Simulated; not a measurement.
# From PBE to G0W0: WS2 (layers cut from the bulk crystal), part 2 of 2

Aim: the quasiparticle gap of WS2 (layers cut from the bulk crystal), starting from PBE.

PBE, then G0W0 on it, plane waves, PAW. Known limits of the many-body steps: finite bands, screening cutoff and k mesh; no spin-orbit coupling in G0W0; screening cutoff under 40 eV in some runs.

So far. Step 2 (The PBE band structure): Over mesh and path the gap is 1.131 eV, from k = Γ to k = (0.167, 0.167, 0.000). The least direct gap found is 1.853 eV, at k = (0.333, 0.333, 0.000). On the 9×9×1 mesh alone the same run gives 1.233 eV, so that mesh misses an edge of PBE: 1.233 − 1.131 = +0.102 eV. The program's warnings for this run: xc potential rough in thin density.

## Step 3: One-shot GW

G0W0 replaces the xc potential by a self-energy built once from the orbitals of the start. Levels are corrected in the window of bands that the input names, at points of the mesh.

This step: G0W0 on PBE, plane waves, PAW; PAW set soft_1.

input.yaml reads:

```yaml
crystal:
  lattice:
    - [3.1561069924, 0.0, 0.0]
    - [-1.5780534962, 2.7332688324, 0.0]
    - [0.0, 0.0, 53.8]
  atoms:
    - { symbol: S, position: [0.6666666667, 0.3333333333, 0.3577893293] }
    - { symbol: W, position: [0.3333333333, 0.6666666667, 0.3870972833] }
    - { symbol: S, position: [0.6666666667, 0.3333333333, 0.4163693837] }
    - { symbol: S, position: [0.3333333333, 0.6666666667, 0.4707397701] }
    - { symbol: W, position: [0.6666666667, 0.3333333333, 0.5] }
    - { symbol: S, position: [0.3333333333, 0.6666666667, 0.5292602299] }
    - { symbol: S, position: [0.6666666667, 0.3333333333, 0.5836306163] }
    - { symbol: W, position: [0.3333333333, 0.6666666667, 0.6129027167] }
    - { symbol: S, position: [0.6666666667, 0.3333333333, 0.6422106707] }
  periodic: [true, true, false]
kpoints:
  mp_grid: { grid: [9, 9, 1] }
hamiltonian:
  xc: pbe
  pseudopotentials: { kind: paw, paw: { folder: soft_1 } }
scf:
  occupations: { method: fixed }
  convergence: { dr2_threshold: 1.0e-10 }
gw:
  n_empty_bands: 617
  ecut_chi: 70.0
  qp_bands: [v3, c3]
  qp_kpoints: band_edges
  screening: { model: contour_deformation }
```

Run with:

```sh
> dft run input.yaml --threads 2 --pin off --max-ram 73728MiB --backend cuda --events-out ev --progress --plain --runs-dir out --devices 1 --max-vram 13GiB
```

Numbers of over 12 decimals in the logs are rounded to 6 here.

Log:

```text
GPUs: using 1 of 1 available (devices: 1).
[...]
GPU FFT provider: cuFFT
GPU libraries: cuBLAS 13.8.2, cuFFT 12.4.0, cuSOLVER 12.3.4
Crystal: 9 atoms, lattice volume = 464.105 Å³
Basis set: ecut = 420 eV, 8963 PW (Γ)
Bands: 48, of which v1, the nominal top of the filled ones, is band 39 counted from 1 (38 counted from 0)
Symmetry: 12 space group operations
[...]
k-points: 12 of 81 (time reversal used)
[...]
GPU buffer pool allocated for 207360 grid points (all kernels)
[...]
SCF iter   1: F=—  HF=-36578.630097 eV  |F-HF|=—  |Δ(HF+E_count)|=         —  Δρ=2.75e-2  dr2=3.92e0  ethr=3.10e-3  ⟨swp⟩=7.2  Hψ=3428  notcnv=0  defer=60
[...]
SCF iter  14: F=-36577.432149 eV  HF=-36577.432149 eV  |F-HF|=3.49e-10  |Δ(HF+E_count)|=  2.04e-10  Δρ=7.76e-8  dr2=4.78e-11  ethr=1.00e-12  ⟨swp⟩=20.2  Hψ=3243  notcnv=0
SCF 1 converged in 14 iterations: F = -36577.432149 eV  dr2 = 4.78e-11
[...]
NSCF: frozen V_eff on 12 k-points
the band table was solved once the SCF had ended and its energy, with any forces and stress, was formed, with the checks that follow a solve (3179 applications of the Hamiltonian). They found nothing against the state; the energy, forces and stress were not computed again (output.eigenvalues in the input reference)
[...]
G₀W₀ screening: q 1/12
[... further progress lines ...]
[...]
SCF converged after 14 iterations
Free energy (F): -36577.432149 eV
[...]
Internal energy: -36577.432149 eV  (E = F + TS)
E sigma→0 (E₀):  -36577.432149 eV
Fermi energy:    -5.130418 eV
[...]
--- Band table (eV; the first three rows and the last of 12) ---
  k-point 0: bands = [... 35 lower, -7.0346, -6.1012, -5.4979, -5.1304, -2.7770, -2.7770, -2.7694, -2.7694, ... 5 higher]
  k-point 1: bands = [... 35 lower, -6.7099, -6.1257, -5.7060, -5.5001, -3.0871, -3.0223, -2.9250, -2.9028, ... 5 higher]
  k-point 2: bands = [... 35 lower, -6.9589, -6.4734, -6.3942, -6.3840, -3.6278, -3.3637, -3.1827, -3.0784, ... 5 higher]
  k-point 11: bands = [... 35 lower, -8.0278, -5.7923, -5.7023, -5.6202, -3.7674, -3.7546, -3.7545, -2.9148, ... 5 higher]
--- G₀W₀: contour deformation, 7 samples at zero and on the imaginary axis and 2 off it, 81 q-points, 617 empty bands' worth ---
  eigenvalues of the whole cell's RPA ε∞ on this k-mesh (on a slab, of 1 + 4πα/V) = 1.2823, 5.3808, 5.3808; static W/v taken at q = 0 is 0.326861
  gw.qp_kpoints: band_edges: 9 of 12 stored k-points solved, in 1 pass; an edge of the gap read off the rows below is read off those points alone
    valence top: of the k-points left out ik 8 came nearest to being solved in a further pass, in band 39 (counted from 1, as in the quasiparticle table): it holds the edge there only if its correction is more favourable than any solved in that band by at least 1.062 eV; those differ by 0.108 eV
    conduction bottom: of the k-points left out ik 3 came nearest to being solved in a further pass, in band 40 (counted from 1, as in the quasiparticle table): it holds the edge there only if its correction is more favourable than any solved in that band by at least 0.562 eV; those differ by 0.165 eV
    ik  band        ε_KS         Σx   Σc(E_QP)       V_xc       Z   E_QP_lin       E_QP  E_QP is
     0    37     -6.1012   -18.2685     1.1130   -17.0164  0.7473    -6.2406    -6.2403  root
     0    38     -5.4979   -18.8917     0.9766   -17.8347  0.7520    -5.5783    -5.5782  root
     0    39     -5.1304   -19.3087     0.7069   -18.5921  0.7543    -5.1402    -5.1402  root
     0    40     -2.7770   -13.7656    -3.9626   -18.3596  0.7537    -2.1376    -2.1457  root
     0    41     -2.7770   -13.7656    -3.9626   -18.3596  0.7537    -2.1376    -2.1457  root
     0    42     -2.7694   -13.7933    -3.8951   -18.3227  0.7489    -2.1263    -2.1351  root
     1    37     -6.1257   -18.5693     1.1494   -17.2951  0.7470    -6.2507    -6.2505  root
     1    38     -5.7060   -19.0434     1.0869   -17.8744  0.7504    -5.7883    -5.7881  root
     1    39     -5.5001   -19.2335     0.8844   -18.3177  0.7529    -5.5314    -5.5314  root
     1    40     -3.0871   -13.5347    -3.7248   -17.8091  0.7476    -2.5310    -2.5374  root
     1    41     -3.0223   -13.4662    -3.7451   -17.7780  0.7462    -2.4484    -2.4556  root
     1    42     -2.9250   -13.6399    -3.8804   -18.1224  0.7496    -2.3149    -2.3230  root
     2    37     -6.4734   -18.9619     1.3127   -17.5425  0.7439    -6.5803    -6.5802  root
     2    38     -6.3942   -19.0560     1.3053   -17.6437  0.7436    -6.5013    -6.5011  root
     2    39     -6.3840   -19.0575     1.2792   -17.6860  0.7461    -6.4763    -6.4761  root
     2    40     -3.6278   -13.2076    -3.6338   -17.3303  0.7573    -3.1347    -3.1389  root
     2    41     -3.3637   -13.3034    -3.7031   -17.5305  0.7523    -2.8342    -2.8397  root
     2    42     -3.1827   -14.3672    -3.7468   -18.6882  0.7474    -2.6017    -2.6085  root
     5    37     -6.2955   -19.0563     1.2546   -17.6969  0.7448    -6.4004    -6.4001  root
     5    38     -6.1521   -19.1923     1.2412   -17.8592  0.7462    -6.2441    -6.2440  root
     5    39     -6.1149   -19.1859     1.1553   -17.9643  0.7486    -6.1813    -6.1812  root
     5    40     -3.6570   -13.2537    -3.5241   -17.2720  0.7571    -3.1585    -3.1628  root
     5    41     -3.4294   -13.3710    -3.6159   -17.5211  0.7528    -2.8897    -2.8952  root
     5    42     -3.1732   -13.6658    -3.7653   -17.9964  0.7508    -2.6013    -2.6080  root
     6    37     -6.6617   -19.3750     1.4637   -17.8147  0.7431    -6.7584    -6.7581  root
     6    38     -6.6186   -19.4095     1.4334   -17.8700  0.7410    -6.7251    -6.7248  root
     6    39     -6.5995   -19.4349     1.4168   -17.9240  0.7431    -6.6937    -6.6935  root
     6    40     -3.8976   -13.3173    -3.5239   -17.3167  0.7605    -3.4184    -3.4221  root
     6    41     -3.6078   -13.5287    -3.6348   -17.6883  0.7550    -3.0779    -3.0830  root
     6    42     -3.3000   -13.9986    -3.8201   -18.3788  0.7511    -2.7335    -2.7399  root
     7    37     -6.5612   -18.8445     1.5026   -17.2000  0.7487    -6.7036    -6.7032  root
     7    38     -6.4944   -18.9894     1.4479   -17.4018  0.7461    -6.6345    -6.6342  root
     7    39     -6.4523   -19.1105     1.4105   -17.5824  0.7482    -6.5700    -6.5698  root
     7    40     -3.4090   -14.1509    -3.8448   -18.5153  0.7541    -2.8842    -2.8894  root
     7    41     -3.1774   -14.3740    -3.9113   -18.8398  0.7482    -2.6163    -2.6230  root
     7    42     -2.9201   -15.0514    -4.0437   -19.6774  0.7435    -2.3296    -2.3379  root
     9    37     -6.4865   -19.2476     1.3016   -17.8604  0.7463    -6.5721    -6.5720  root
     9    38     -6.4594   -19.2913     1.3006   -17.8939  0.7436    -6.5562    -6.5560  root
     9    39     -6.4539   -19.3050     1.3134   -17.9035  0.7454    -6.5421    -6.5419  root
     9    40     -3.7551   -13.4876    -3.5518   -17.5056  0.7607    -3.2854    -3.2890  root
     9    41     -3.4403   -13.5958    -3.6531   -17.7543  0.7554    -2.9301    -2.9349  root
     9    42     -3.0388   -13.9371    -3.7984   -18.2707  0.7499    -2.4972    -2.5036  root
    10    37     -6.1699   -18.5845     0.9711   -17.5167  0.7521    -6.2667    -6.2665  root
    10    38     -6.0766   -18.7826     0.9339   -17.7582  0.7499    -6.1673    -6.1671  root
    10    39     -6.0041   -18.9560     0.9070   -17.9843  0.7523    -6.0689    -6.0688  root
    10    40     -3.3585   -15.5051    -3.7245   -19.7762  0.7499    -2.8060    -2.8118  root
    10    41     -3.2705   -15.6375    -3.7497   -19.9568  0.7463    -2.6943    -2.7009  root
    10    42     -3.1997   -15.8574    -3.7941   -20.2261  0.7467    -2.6183    -2.6252  root
    11    37     -5.7923   -18.5846     0.6446   -17.8705  0.7553    -5.8619    -5.8618  root
    11    38     -5.7023   -18.7623     0.6044   -18.0958  0.7529    -5.7645    -5.7644  root
    11    39     -5.6202   -18.9641     0.5771   -18.3543  0.7547    -5.6529    -5.6529  root
    11    40     -3.7674   -15.8481    -3.5104   -19.9093  0.7571    -3.2118    -3.2166  root
    11    41     -3.7546   -15.8442    -3.4989   -19.9141  0.7530    -3.1780    -3.1836  root
    11    42     -3.7545   -15.8476    -3.4989   -19.9176  0.7530    -3.1778    -3.1834  root
```

It took 1.9 min on 1 × NVIDIA H100 80GB HBM3 (shared by 6 runs) with 2 threads of AMD EPYC 7R13 (Zen 3), shared host; peak memory 3.4 GiB.

Numbers from this step:

| Property | Result |
| --- | --- |
| bands summed | 656 |
| plane waves in the screening matrix | 601 |
| q-points in the mesh | 81 |
| G0W0 gap over the corrected points | 1.718 eV |
| k of the valence top | 0, 0, 0 |
| k of the conduction bottom | 0.1111, 0.2222, 0 |
| starting gap on the mesh | 1.233 eV |
| Z at the valence top | 0.7543 |
| Z at the conduction bottom | 0.7605 |
| least direct G0W0 gap over the corrected points | 2.436 eV |

Over 9 of 12 irreducible mesh points the G0W0 gap is 1.718 eV, from k = Γ to k = (0.111, 0.222, 0.000). The PBE gap of this run on the mesh is 1.233 eV. The two states that bound the G0W0 gap lie that far apart at the start, so the correction of the gap is 1.718 − 1.233 = +0.485 eV.

Labels follow the order of the start: v1 is the top filled band, c1 the lowest empty one; levels that stay degenerate share a row, the window can cut a multiplet, doubted levels are not marked in this list, bands outside the window were not corrected, and the list may be a part of the corrected levels. Levels before and after the correction, in eV, zero at the valence-band top of each column:

```tsv
	conduction bottom	valence top
Kohn-Sham	1.23	0.00
G0W0	1.72	0.00
```

```tsv
	level	occupation	energy (eV)
Kohn-Sham	Γ v3	2	-0.971
Kohn-Sham	Γ v2	2	-0.368
Kohn-Sham	Γ v1	2	0.000
Kohn-Sham	Γ c1-c2	0	2.353
Kohn-Sham	Γ c3	0	2.361
Kohn-Sham	(0.111 0.222 0) v3	2	-1.531
Kohn-Sham	(0.111 0.222 0) v2	2	-1.488
Kohn-Sham	(0.111 0.222 0) v1	2	-1.469
Kohn-Sham	(0.111 0.222 0) c1	0	1.233
Kohn-Sham	(0.111 0.222 0) c2	0	1.523
Kohn-Sham	(0.111 0.222 0) c3	0	1.830
G0W0	Γ v3	2	-1.100
G0W0	Γ v2	2	-0.438
G0W0	Γ v1	2	0.000
G0W0	Γ c1-c2	0	2.994
G0W0	Γ c3	0	3.005
G0W0	(0.111 0.222 0) v3	2	-1.618
G0W0	(0.111 0.222 0) v2	2	-1.585
G0W0	(0.111 0.222 0) v1	2	-1.553
G0W0	(0.111 0.222 0) c1	0	1.718
G0W0	(0.111 0.222 0) c2	0	2.057
G0W0	(0.111 0.222 0) c3	0	2.400
```

The parts of the quasiparticle energy for the two states that bound the G0W0 gap, in eV on the run's own scale (QP = start + Σx + Σc − Vxc, with Σc at the quasiparticle energy):

```tsv
edge	k	band	start	Σx	Σc	Vxc	Z	QP
valence top	Γ	39	−5.130	−19.309	0.707	−18.592	0.754	−5.140
conduction bottom	(0.111, 0.222, 0.000)	40	−3.898	−13.317	−3.524	−17.317	0.760	−3.422
```

## Step 4: Spin-orbit coupling

This run has two-component orbitals with spin-orbit coupling.

This step: DFT, PBE with spin-orbit coupling, plane waves, PAW; PAW set soft_1.

input.yaml, as its differences from that of step 3:

```diff
@@ -18,13 +18,19 @@
   mp_grid: { grid: [9, 9, 1] }
+  band_path:
+    path:
+      - [0.0, 0.0, 0.0]
+      - [0.5, 0.0, 0.0]
+      - [0.3333333333, 0.3333333333, 0.0]
+      - [0.1666666667, 0.1666666667, 0.0]
+    npoints: 1
 hamiltonian:
   xc: pbe
-  pseudopotentials: { kind: paw, paw: { folder: soft_1 } }
+  pseudopotentials: { kind: paw_fr, paw: { folder: soft_1 } }
 scf:
-  occupations: { method: fixed }
-  convergence: { dr2_threshold: 1.0e-10 }
-gw:
-  n_empty_bands: 617
-  ecut_chi: 70.0
-  qp_bands: [v3, c3]
-  qp_kpoints: band_edges
-  screening: { model: contour_deformation }
+  occupations: { method: fermi_dirac, width: 0.02 }
+  n_extra_bands: 14
+magnetization:
+  noncollinear: true
+  spin_orbit: true
+output:
+  eigenvalues: true
```

Log:

```text
[...]
GPUs: using 1 of 1 available (devices: 1).
[...]
non-collinear run that drives no moment, with spin-orbit: no starting moment large enough to seed its density (crystal.atoms[].spin), no starting occupations that ask for one, no magnetisation constraint and no magnetic field, so the semilocal B_xc is pinned to zero
[...]
GPU FFT provider: cuFFT
GPU libraries: cuBLAS 13.8.2, cuFFT 12.4.0, cuSOLVER 12.3.4
Crystal: 9 atoms, lattice volume = 464.105 Å³
Basis set: ecut = 420 eV, 8963 PW (Γ)
Bands: 92, of which v1, the nominal top of the filled ones, is band 78 counted from 1 (77 counted from 0)
Symmetry: 12 space group operations + 12 with time reversal
[...]
k-points: 12 of 81 (time reversal used)
Projection manifold: j_resolved (fully-relativistic pseudo-atomic orbitals)
[...]
GPU buffer pool allocated for 207360 grid points (all kernels)
[...]
SCF iter   1: F=—  HF=-36652.596745 eV  |F-HF|=—  |Δ(HF+E_count)|=         —  Δρ=2.83e-2  dr2=4.21e0  dr2_m=0.00e0 (ungated)  ethr=3.10e-3  |M|=0.00e0 ∫|m|=0.00e0 μB  |m|>n=0.0e0 m-floor=0.0e0 τ_xc=0.0e0  β_m=0.30  ⟨swp⟩=13.0  Hψ=8736  notcnv=0
[...]
spin=Noncollinear: Resta preconditioning applied to the charge; magnetization (m_x, m_y, m_z) channels mix plain (no charge-response kernel on spin).
SCF iter   2: F=—  HF=-36651.741142 eV  |F-HF|=—  |Δ(HF+E_count)|=   8.56e-1  Δρ=1.68e-2  dr2=1.45e0  dr2_m=0.00e0 (ungated)  ethr=3.10e-3  |M|=0.00e0 ∫|m|=0.00e0 μB  |m|>n=0.0e0 m-floor=0.0e0 τ_xc=0.0e0  β_m=0.46  ⟨swp⟩=3.8  Hψ=2126  notcnv=0  defer=79
[...]
SCF iter  11: F=-36651.308127 eV  HF=-36651.308127 eV  |F-HF|=1.67e-9  |Δ(HF+E_count)|=   3.35e-8  Δρ=1.49e-6  dr2=1.89e-8  dr2_m=0.00e0 (ungated)  ethr=1.28e-10  |M|=0.00e0 ∫|m|=0.00e0 μB  |m|>n=0.0e0 m-floor=0.0e0 τ_xc=0.0e0  ⟨swp⟩=18.6  Hψ=5417  notcnv=0
SCF 1 converged in 11 iterations: F = -36651.308127 eV  dr2 = 1.89e-8
[...]
SCF converged after 11 iterations
Magnetization: |M| = 0.0000 μB,  M = (+0.0000, +0.0000, +0.0000) μB
Absolute magnetization: 0.0000 μB (∫|m|)
  site 0: m = (+0.0000, +0.0000, +0.0000) μB, |m| = 0.0000 μB  (R = 0.99 Å)
  site 1: m = (+0.0000, +0.0000, +0.0000) μB, |m| = 0.0000 μB  (R = 0.99 Å)
  site 2: m = (+0.0000, +0.0000, +0.0000) μB, |m| = 0.0000 μB  (R = 0.99 Å)
  site 3: m = (+0.0000, +0.0000, +0.0000) μB, |m| = 0.0000 μB  (R = 0.99 Å)
  site 4: m = (+0.0000, +0.0000, +0.0000) μB, |m| = 0.0000 μB  (R = 0.99 Å)
  site 5: m = (+0.0000, +0.0000, +0.0000) μB, |m| = 0.0000 μB  (R = 0.99 Å)
  site 6: m = (+0.0000, +0.0000, +0.0000) μB, |m| = 0.0000 μB  (R = 0.99 Å)
  site 7: m = (+0.0000, +0.0000, +0.0000) μB, |m| = 0.0000 μB  (R = 0.99 Å)
  site 8: m = (+0.0000, +0.0000, +0.0000) μB, |m| = 0.0000 μB  (R = 0.99 Å)
Free energy (F): -36651.308127 eV
[...]
Internal energy: -36651.308127 eV  (E = F + TS)
E sigma→0 (E₀):  -36651.308127 eV
Fermi energy:    -4.545713 eV
[...]
--- Band table (eV; the first three rows and the last of 12) ---
  k-point 0: bands = [... 74 lower, -5.4769, -5.4769, -5.1104, -5.1104, -2.8683, -2.8683, -2.8492, -2.8492, ... 10 higher]
  k-point 1: bands = [... 74 lower, -5.6892, -5.6892, -5.4823, -5.4823, -3.1578, -3.1578, -3.1015, -3.1015, ... 10 higher]
  k-point 2: bands = [... 74 lower, -6.3740, -6.3740, -6.3616, -6.3616, -3.6648, -3.6648, -3.4256, -3.4256, ... 10 higher]
  k-point 11: bands = [... 74 lower, -5.9015, -5.4867, -5.4847, -5.4603, -3.8160, -3.8024, -3.7963, -3.7727, ... 10 higher]
```

It took 10 s on 1 × NVIDIA H100 80GB HBM3 (shared by 6 runs) with 2 threads; peak memory 1.1 GiB.

Numbers from this step:

```
gap                             : 1.076 eV
valence top at                  : Γ
conduction bottom at            : k = (0.167, 0.167, 0.000)
least direct gap                : 1.644 eV
cell height                     : 53.8 Å
thickness between outer atoms   : 15.30 Å
ionisation potential (top face) : 5.110 eV
electron affinity (top face)    : 4.034 eV
```

Over mesh and listed points the gap is 1.076 eV, from k = Γ to k = (0.167, 0.167, 0.000). The least direct gap found is 1.644 eV, at k = (0.333, 0.333, 0.000). On the 9×9×1 mesh alone the same run gives 1.177 eV, so that mesh misses an edge of PBE+SOC: 1.177 − 1.076 = +0.101 eV. PBE+SOC against PBE: 1.076 − 1.131 = −0.055 eV, with the same mesh, set of files (read in its fully relativistic form for the spin-orbit run) and cutoff, and both edges at the same k points. The spin-orbit run sees mesh and listed points alone, so its gap is an upper bound: the coupling can move an edge off these points, the more so as this crystal has no centre of inversion, and the change over the zone, its sign included where it is small, is not known.

## Step 5: Side by side

Each gap is the least one over the points named; times are wall times on shared hosts, not benchmarks. A G0W0 time includes the run's own self-consistent start. Runs with listed points see these and the mesh alone, so an edge that moves elsewhere is missed. Rows marked * are further runs, not shown as steps, whose inputs differ from the G0W0 step on the same start in the columns given; solver thresholds can differ too.

```tsv
level	mesh	files, cutoff	bands summed, screening	points	gap (eV)	valence top	conduction bottom	least direct gap (eV)	time
PBE	9×9×1	soft_1 PAW, 420 eV	-	mesh and path	1.131	Γ	(0.167, 0.167, 0.000)	1.853	7 s
PBE+SOC	9×9×1	soft_1 PAW, 420 eV	-	mesh and listed points	1.076	Γ	(0.167, 0.167, 0.000)	1.644	10 s
G0W0@PBE*	9×9×1	soft_1 PAW, 420 eV	285, 38 eV	9 of 12 irreducible mesh points	1.670	Γ	(0.111, 0.222, 0.000)	2.460	56 s
G0W0@PBE	9×9×1	soft_1 PAW, 420 eV	656, 70 eV	9 of 12 irreducible mesh points	1.718	Γ	(0.111, 0.222, 0.000)	2.436	1.9 min
```

## Step 6: Outcome

| Quantity | Value |
| --- | --- |
| PBE gap over mesh and path | 1.131 eV, from k = Γ to k = (0.167, 0.167, 0.000) |
| G0W0@PBE gap over 9 of 12 irreducible mesh points | 1.718 eV, from k = Γ to k = (0.111, 0.222, 0.000) |
| PBE+SOC gap over mesh and listed points | 1.076 eV |
| GW settings | 9×9×1 mesh, 617 empty bands, screening to 70 eV, PAW set soft_1 files |
| known limits | finite bands, screening cutoff and k mesh; no spin-orbit coupling in G0W0; screening cutoff under 40 eV in some runs |

What this shows: Over 9 of 12 irreducible mesh points the G0W0 gap is 1.718 eV, from k = Γ to k = (0.111, 0.222, 0.000). The PBE gap of this run on the mesh is 1.233 eV. The two states that bound the G0W0 gap lie that far apart at the start, so the correction of the gap is 1.718 − 1.233 = +0.485 eV. The valence state moves by −5.140 − (−5.130) = −0.010 eV and the conduction state by −3.422 − (−3.898) = +0.476 eV, on the run's own scale; with 285 bands the edge states move by +0.338 and +0.775 eV, so the split between the edges depends on the bands and cutoff. Over mesh and path, PBE puts the conduction bottom at k = (0.167, 0.167, 0.000), where no G0W0 correction was computed. The G0W0 gap over the whole zone is therefore not known from this run; at its settings it can only be equal to or under the 1.718 eV found, and no correction is carried over from another point. For the start itself the gap is 1.131 eV over mesh and path and 1.233 eV on the mesh of the G0W0 run. From 285 bands and 38 eV to 656 bands and 70 eV the gap moves by 1.718 − 1.670 = +0.048 eV; bands and screening cutoff rise together, so their parts are not told apart. Two runs can't test a law of convergence, so the limit is not known. PBE+SOC against PBE: 1.076 − 1.131 = −0.055 eV, with the same mesh, set of files (read in its fully relativistic form for the spin-orbit run) and cutoff, and both edges at the same k points. The spin-orbit run sees mesh and listed points alone, so its gap is an upper bound: the coupling can move an edge off these points, the more so as this crystal has no centre of inversion, and the change over the zone, its sign included where it is small, is not known. What spin-orbit coupling does to the G0W0 levels was not computed, so no sum with the G0W0 gap is formed. The G0W0 runs are scalar-relativistic. No pair of G0W0 runs that differ in the mesh alone is shown (9×9×1 is a supercell whose nearest images lie 28 Å apart), so the error from the mesh is not known here. G0W0 is shown with one set of atomic data (soft_1 PAW), so the error from the files is not known here. A screening cutoff under 40 eV is crude: G0W0@PBE with 285 bands at 38 eV.

[Paths, hosts, dates, memory and timing lines, banners, echoed tables and standing remarks are left out of the program output.]

[Logs are printed without paths, hosts, clocks, repeated set-up lines and the standing remarks that a program may print on its own settings, such as how far it seeks lower states.]

[Runs of the session that timed out or met a known fault of the program may be left out.]

[Cells called generated may have been cut or substituted from an entry of the Crystallography Open Database or the Materials Project.]

[Hosts, paths, dates, database ids (printed as entryN), source tags and the programs' standing remarks are cut or masked in the printed files.]
